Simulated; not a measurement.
# Band extrema and thermoelectric coefficients of La2O3, part 2 of 3

How do electrons and holes move in La2O3? Find the band edges, their curvature and the transport coefficients against doping.

DFT PBEsol, scalar-relativistic, plane waves, PAW; PAW set soft_1.

So far, gap on the ground-state mesh (eV): step 2 (a first look on a coarse mesh) 3.77; step 3 (relaxing cell and atoms, smearing width 0.02 eV) 3.78. The relaxed cell has a = 3.906, c = 6.040 Å (conventional setting).

## 5. Band mesh and path

A mesh of 12×12×8 points at fixed density shows where the extrema lie and feeds the interpolation.

input.yaml

```yaml
crystal:
  lattice:
    - [3.9063772219, 0.0, 0.0]
    - [-1.953188611, 3.3830219109, 0.0]
    - [0.0, 0.0, 6.0400844777]
  atoms:
    - { symbol: La, position: [0.6666666667, 0.3333333333, 0.7546440693] }
    - { symbol: La, position: [0.3333333333, 0.6666666667, 0.2453559307] }
    - { symbol: O, position: [0.6666666667, 0.3333333333, 0.3539532044] }
    - { symbol: O, position: [0.3333333333, 0.6666666667, 0.6460467956] }
    - { symbol: O, position: [0.0, 0.0, 0.0] }
kpoints:
  mp_grid: { grid: [6, 6, 4] }
  band_path:
    path:
      - [[0.0, 0.0, 0.0], [0.5, 0.0, 0.0], [0.33333333, 0.33333333, 0.0], [0.0, 0.0, 0.0], [0.0, 0.0, 0.5], [0.5, 0.0, 0.5], [0.33333333, 0.33333333, 0.5], [0.0, 0.0, 0.5]]
      - [[0.5, 0.0, 0.5], [0.5, 0.0, 0.0]]
      - [[0.33333333, 0.33333333, 0.5], [0.33333333, 0.33333333, 0.0]]
    npoints: 8
hamiltonian:
  xc: pbesol
  pseudopotentials: { kind: paw, paw: { folder: soft_1 }, xc_functional: pbe }
scf:
  occupations: { method: gaussian, width: 0.01 }
  n_extra_bands: 11
output:
  eigenvalues: true
  boltztrap: { nscf_kmesh: [12, 12, 8] }
basis:
  ecutwfc: 600.0
checkpoint:
  read: start.run
  write: ck
  compress: false
  write_wavefunctions: false
  write_every: 100000
```

Run with:

```bash
$ dft run input.yaml --threads 4 --pin off --max-ram 16384MiB --backend cpu --events-out ev --progress --plain --runs-dir out
```

Numbers of over 12 decimals in the logs are rounded to 6 here.

What it wrote:

```text
Warning: checkpoint.read: basis.xc_grid differs: saved 2, current 1 (points along each axis for each point of the dense box; where the key is left out runs that use forces, runs that use the stress, dielectric runs by a finite field, finite-displacement phonons, runs of phonons.displacement_patterns under a GGA or a meta-GGA, phonons by method: dfpt, dielectric runs by the response, runs on support functions, runs on [...]
[...]
Crystal: 5 atoms, lattice volume = 79.822 Å³
Basis set: ecut = 600 eV, 2659 PW (Γ)
Bands: 31, of which v1, the nominal top of the filled ones, is band 20 counted from 1 (19 counted from 0)
Symmetry: 12 space group operations
[...]
k-points: 24 of 144
[...]
SCF iter   2: F=-14015.136225 eV  HF=-14015.136225 eV  |F-HF|=2.91e-11  |Δ(HF+E_count)|=   1.58e-8  Δρ=4.55e-7  dr2=1.15e-10  ethr=1.00e-12  ⟨swp⟩=6.3  Hψ=2830  notcnv=0
SCF 1 converged in 2 iterations: F = -14015.136225 eV  dr2 = 1.15e-10
[...]
NSCF: frozen V_eff on 75 k-points
[...]
SCF converged after 2 iterations
Free energy (F): -14015.136225 eV
[...]
Internal energy: -14015.136225 eV  (E = F + TS)
E sigma→0 (E₀):  -14015.136225 eV
Fermi energy:    11.706833 eV
[...]
--- Band table (eV; the first three rows and the last of 24) ---
  k-point 0: bands = [... 16 lower, 8.0541, 9.3838, 9.3838, 9.6605, 14.0756, 14.3617, 14.3617, 15.0307, ... 7 higher]
  k-point 1: bands = [... 16 lower, 8.4562, 9.3438, 9.4364, 9.4364, 14.2368, 14.4447, 14.4447, 15.0589, ... 7 higher]
  k-point 2: bands = [... 16 lower, 8.7473, 8.9498, 9.4971, 9.4971, 14.5009, 14.5226, 14.5226, 14.8258, ... 7 higher]
  k-point 23: bands = [... 16 lower, 9.2267, 9.5269, 9.5269, 9.6045, 14.0241, 14.6581, 14.7719, 14.7719, ... 7 higher]
```

Wall time 7.8 s (4 threads of Arm Neoverse V2, shared host); peak memory 0.53 GiB.

Electronic bands along the path, in eV, zero at the Fermi level of the run; v1 is the highest filled band, c1 the lowest empty one:

| point | v4 | v3 | v2 | v1 | c1 | c2 | c3 | c4 |
| --- | --- | --- | --- | --- | --- | --- | --- | --- |
| Γ | -3.65 | -2.32 | -2.32 | -2.05 | 2.37 | 2.65 | 2.65 | 3.32 |
| halfway | -2.95 | -2.82 | -2.29 | -2.15 | 2.28 | 2.77 | 3.05 | 3.42 |
| M | -2.65 | -2.56 | -2.31 | -2.21 | 1.91 | 2.82 | 3.33 | 3.34 |
| halfway | -2.73 | -2.58 | -2.40 | -2.21 | 1.96 | 2.73 | 3.12 | 3.24 |
| K | -2.77 | -2.77 | -2.75 | -1.97 | 1.89 | 2.85 | 2.85 | 3.15 |
| halfway | -2.85 | -2.72 | -2.49 | -2.09 | 2.26 | 2.67 | 3.14 | 3.34 |
| Γ | -3.65 | -2.32 | -2.32 | -2.05 | 2.37 | 2.65 | 2.65 | 3.32 |
| halfway | -3.25 | -2.36 | -2.27 | -2.27 | 2.53 | 2.74 | 2.74 | 3.35 |
| A | -2.96 | -2.76 | -2.21 | -2.21 | 2.79 | 2.82 | 2.82 | 3.12 |
| halfway | -3.22 | -2.47 | -2.24 | -2.02 | 2.53 | 2.96 | 3.01 | 3.22 |
| L | -2.86 | -2.66 | -2.26 | -1.89 | 2.51 | 2.72 | 3.20 | 3.35 |
| halfway | -2.78 | -2.52 | -2.06 | -1.96 | 2.51 | 2.65 | 3.17 | 3.25 |
| H | -2.48 | -2.18 | -2.18 | -2.10 | 2.32 | 2.95 | 3.06 | 3.06 |
| halfway | -3.00 | -2.52 | -2.19 | -2.01 | 2.61 | 2.82 | 3.05 | 3.27 |
| A | -2.96 | -2.76 | -2.21 | -2.21 | 2.79 | 2.82 | 2.82 | 3.12 |
| jump to L | -2.86 | -2.66 | -2.26 | -1.89 | 2.51 | 2.72 | 3.20 | 3.35 |
| halfway | -2.78 | -2.49 | -2.28 | -2.10 | 2.16 | 2.82 | 3.25 | 3.37 |
| M | -2.65 | -2.56 | -2.31 | -2.21 | 1.91 | 2.82 | 3.33 | 3.34 |
| jump to H | -2.48 | -2.18 | -2.18 | -2.10 | 2.32 | 2.95 | 3.06 | 3.06 |
| halfway | -2.62 | -2.40 | -2.40 | -2.02 | 2.07 | 2.98 | 2.98 | 3.09 |
| K | -2.77 | -2.77 | -2.75 | -1.97 | 1.89 | 2.85 | 2.85 | 3.15 |

On this path the gap is indirect, 3.77 eV, with the valence top between H and A and the conduction bottom at K. The least direct gap is 3.86 eV.

## 6. Search between mesh points

An extremum need not lie on a mesh point. Small steps around each candidate give slope and curvature, and a Newton step moves towards the true extremum.

input.yaml, the sections that differ from step 5:

```yaml
kpoints:
  mp_grid: { grid: [6, 6, 4] }
output:
  eigenvalues: true
  eigenstates:
    kpoints:
      - [0.25, 0.25, -0.5]
      - [0.290421384, 0.229789308, -0.5]
      - [0.25, 0.285005946, -0.5]
      - [0.25, 0.25, -0.4375]
      - [0.278582235, 0.260461824, -0.5]
      - [0.278582235, 0.210955941, -0.5]
      - [0.278582235, 0.235708882, -0.455805826]
      - [0.278582235, 0.235708882, -0.544194174]
      - [0.25, 0.274752942, -0.455805826]
      - [0.25, 0.274752942, -0.544194174]
      - [0.209578616, 0.270210692, -0.5]
      - [0.25, 0.214994054, -0.5]
      - [0.25, 0.25, -0.5625]
      - [0.221417765, 0.239538176, -0.5]
      - [0.221417765, 0.289044059, -0.5]
      - [0.221417765, 0.264291118, -0.544194174]
      - [0.221417765, 0.264291118, -0.455805826]
      - [0.25, 0.225247058, -0.544194174]
      - [0.25, 0.225247058, -0.455805826]
# crystal, hamiltonian, scf, basis, checkpoint: as in step 5
```

What it wrote:

```text
[...]
Crystal: 5 atoms, lattice volume = 79.822 Å³
Basis set: ecut = 600 eV, 2659 PW (Γ)
Bands: 31, of which v1, the nominal top of the filled ones, is band 20 counted from 1 (19 counted from 0)
Symmetry: 12 space group operations
[...]
k-points: 24 of 144
[...]
SCF iter   2: F=-14015.136225 eV  HF=-14015.136225 eV  |F-HF|=2.91e-11  |Δ(HF+E_count)|=   1.58e-8  Δρ=4.55e-7  dr2=1.15e-10  ethr=1.00e-12  ⟨swp⟩=6.3  Hψ=2830  notcnv=0
SCF 1 converged in 2 iterations: F = -14015.136225 eV  dr2 = 1.15e-10
[...]
SCF converged after 2 iterations
Free energy (F): -14015.136225 eV
[...]
Internal energy: -14015.136225 eV  (E = F + TS)
E sigma→0 (E₀):  -14015.136225 eV
Fermi energy:    11.706833 eV
[...]
--- Band table (eV; the first three rows and the last of 24) ---
  k-point 0: bands = [... 16 lower, 8.0541, 9.3838, 9.3838, 9.6605, 14.0756, 14.3617, 14.3617, 15.0307, ... 7 higher]
  k-point 1: bands = [... 16 lower, 8.4562, 9.3438, 9.4364, 9.4364, 14.2368, 14.4447, 14.4447, 15.0589, ... 7 higher]
  k-point 2: bands = [... 16 lower, 8.7473, 8.9498, 9.4971, 9.4971, 14.5009, 14.5226, 14.5226, 14.8258, ... 7 higher]
  k-point 23: bands = [... 16 lower, 9.2267, 9.5269, 9.5269, 9.6045, 14.0241, 14.6581, 14.7719, 14.7719, ... 7 higher]
```

Wall time 2.2 s (4 threads); peak memory 0.45 GiB; 7.8 s of CPU time.

## 7. Locating the extrema

input.yaml, the sections that differ from step 6:

```yaml
output:
  eigenvalues: true
  eigenstates:
    kpoints:
      - [0.252865839, 0.252865839, -0.5]
      - [0.266339634, 0.246128942, -0.5]
      - [0.252865839, 0.264534488, -0.5]
      - [0.252865839, 0.252865839, -0.479166667]
      - [0.262393251, 0.256353114, -0.5]
      - [0.262393251, 0.239851153, -0.5]
      - [0.262393251, 0.248102133, -0.485268609]
      - [0.262393251, 0.248102133, -0.514731391]
      - [0.252865839, 0.26111682, -0.485268609]
      - [0.252865839, 0.26111682, -0.514731391]
      - [0.239392044, 0.259602737, -0.5]
      - [0.252865839, 0.241197191, -0.5]
      - [0.252865839, 0.252865839, -0.520833333]
      - [0.243338428, 0.249378564, -0.5]
      - [0.243338428, 0.265880526, -0.5]
      - [0.243338428, 0.257629545, -0.514731391]
      - [0.243338428, 0.257629545, -0.485268609]
      - [0.252865839, 0.244614859, -0.514731391]
      - [0.252865839, 0.244614859, -0.485268609]
# crystal, kpoints, hamiltonian, scf, basis, checkpoint: as in step 6
```

What it wrote:

```text
[...]
Crystal: 5 atoms, lattice volume = 79.822 Å³
Basis set: ecut = 600 eV, 2659 PW (Γ)
Bands: 31, of which v1, the nominal top of the filled ones, is band 20 counted from 1 (19 counted from 0)
Symmetry: 12 space group operations
[...]
k-points: 24 of 144
[...]
--- Band table (eV; the first three rows and the last of 24) ---
  k-point 0: bands = [... 16 lower, 8.0541, 9.3838, 9.3838, 9.6605, 14.0756, 14.3617, 14.3617, 15.0307, ... 7 higher]
  k-point 1: bands = [... 16 lower, 8.4562, 9.3438, 9.4364, 9.4364, 14.2368, 14.4447, 14.4447, 15.0589, ... 7 higher]
  k-point 2: bands = [... 16 lower, 8.7473, 8.9498, 9.4971, 9.4971, 14.5009, 14.5226, 14.5226, 14.8258, ... 7 higher]
  k-point 23: bands = [... 16 lower, 9.2267, 9.5269, 9.5269, 9.6045, 14.0241, 14.6581, 14.7719, 14.7719, ... 7 higher]
[key lines of the parts left out:]
SCF converged after 2 iterations
Free energy (F): -14015.136225 eV
Fermi energy:    11.706833 eV
```

Elapsed: 2.3 s, on 4 threads; peak memory 0.44 GiB.

## 8. Curvature at the band edges

The curvature is taken from levels at small steps around each extremum, in 13 directions and at two step lengths.

input.yaml, the sections that differ from step 7:

```yaml
output:
  eigenvalues: true
  eigenstates:
    kpoints:
      - [0.333333333, 0.333333333, 0.0]
      - [0.338307087, 0.330846456, 0.0]
      - [0.333333333, 0.337640731, 0.0]
      - [0.333333333, 0.333333333, 0.007690474]
      - [0.336850308, 0.334620636, 0.0]
      - [0.336850308, 0.328529056, 0.0]
      - [0.336850308, 0.331574846, 0.005437987]
      - [0.336850308, 0.331574846, -0.005437987]
      [... 257 more points cut here ...]
# crystal, kpoints, hamiltonian, scf, basis, checkpoint: as in step 7
```

What it wrote:

```text
[...]
Crystal: 5 atoms, lattice volume = 79.822 Å³
Basis set: ecut = 600 eV, 2659 PW (Γ)
Bands: 31, of which v1, the nominal top of the filled ones, is band 20 counted from 1 (19 counted from 0)
Symmetry: 12 space group operations
[...]
k-points: 24 of 144
[...]
SCF iter   2: F=-14015.136225 eV  HF=-14015.136225 eV  |F-HF|=2.91e-11  |Δ(HF+E_count)|=   1.58e-8  Δρ=4.55e-7  dr2=1.15e-10  ethr=1.00e-12  ⟨swp⟩=6.3  Hψ=2830  notcnv=0
SCF 1 converged in 2 iterations: F = -14015.136225 eV  dr2 = 1.15e-10
[...]
SCF converged after 2 iterations
Free energy (F): -14015.136225 eV
[...]
Internal energy: -14015.136225 eV  (E = F + TS)
E sigma→0 (E₀):  -14015.136225 eV
Fermi energy:    11.706833 eV
[...]
--- Band table (eV; the first three rows and the last of 24) ---
  k-point 0: bands = [... 16 lower, 8.0541, 9.3838, 9.3838, 9.6605, 14.0756, 14.3617, 14.3617, 15.0307, ... 7 higher]
  k-point 1: bands = [... 16 lower, 8.4562, 9.3438, 9.4364, 9.4364, 14.2368, 14.4447, 14.4447, 15.0589, ... 7 higher]
  k-point 2: bands = [... 16 lower, 8.7473, 8.9498, 9.4971, 9.4971, 14.5009, 14.5226, 14.5226, 14.8258, ... 7 higher]
  k-point 23: bands = [... 16 lower, 9.2267, 9.5269, 9.5269, 9.6045, 14.0241, 14.6581, 14.7719, 14.7719, ... 7 higher]
```

The job ended after 12 s (4 threads; peak memory 0.74 GiB).

This step gave:

```yaml
gap: 3.772 eV
least_direct_gap_at_the_extrema: 3.860 eV
```

Principal masses from central differences at 0.008 and 0.03 1/Å; none where several bands meet, where no mass tensor could be fitted or where the gap at the point is too small for a parabola. Band extrema:

| band | point | k1 | k2 | k3 | valleys in the zone | degeneracy | E - E_VBM (eV) | direct gap there (eV) | m1 (m_e) | m2 (m_e) | m3 (m_e) | DOS mass of one valley (m_e) | conductivity mass (m_e) | non-parabolicity (1/eV) |
| --- | --- | --- | --- | --- | --- | --- | --- | --- | --- | --- | --- | --- | --- | --- |
| conduction | K | 0.3333 | 0.3333 | 0 | 2 | 1 | 3.772 | 3.86 | 1.32 | 1.35 | 1.35 | 1.34 | 1.34 | - |
| conduction | M | 0 | -0.5 | 0 | 3 | 1 | 3.791 | 4.116 | 0.671 | 2.66 | 3.74 | 1.88 | 1.41 | - |
| conduction | Γ | 0 | 0 | 0 | 1 | 1 | 4.252 | 4.415 | 0.82 | 0.82 | 1.24 | 0.942 | 0.925 | - |
| valence | (0.25,0.25,-0.5) | 0.2535 | 0.2535 | -0.5 | 6 | 1 | 0 | 4.408 | 1.08 | 1.3 | 4.12 | 1.79 | 1.55 | - |
| valence | L | 0 | -0.5 | -0.5 | 3 | 1 | -0.0058 | 4.4 | 1.02 | 2.62 | 3.94 | 2.19 | 1.86 | - |

Cartesian directions of the cell. Directional masses, by row:

| band | point | branch from the edge | offset from the edge (eV) | m along 100 (m_e) | m along 010 (m_e) | m along 001 (m_e) | m along 110 (m_e) | m along 101 (m_e) | m along 011 (m_e) | m along 111 (m_e) |
| --- | --- | --- | --- | --- | --- | --- | --- | --- | --- | --- |
| conduction | K | 1 | 0 | 1.35 | 1.35 | 1.32 | 1.35 | 1.33 | 1.33 | 1.34 |
| conduction | M | 1 | 0 | 2.66 | 1.73 | 0.849 | 2.09 | 1.29 | 2.89 | 2.81 |
| conduction | Γ | 1 | 0 | 0.819 | 0.819 | 1.24 | 0.819 | 0.989 | 0.989 | 0.925 |
| valence | (0.25,0.25,-0.5) | 1 | 0 | 2.24 | 1.31 | 1.37 | 1.13 | 2.17 | 1.22 | 1.26 |
| valence | L | 1 | 0 | 3.92 | 2.61 | 1.02 | 3.16 | 1.63 | 1.48 | 1.87 |

The refined gap is 3.772 eV, 6 meV under the value on the ground-state mesh, which misses an extremum. Spin–orbit coupling is left out, and with these heavy atoms it can move the edges and change the masses.

(Continued in part 3 of 3.)

[Launcher and loader lines and one remark on files are left out of these logs.]

[Logs are printed without paths, hosts, clocks, repeated set-up lines and the standing remarks that a program may print on its own settings, such as how far it seeks lower states.]

[Hosts, paths, dates, database ids (printed as entryN), source tags and the programs' standing remarks are cut or masked in the printed files.]
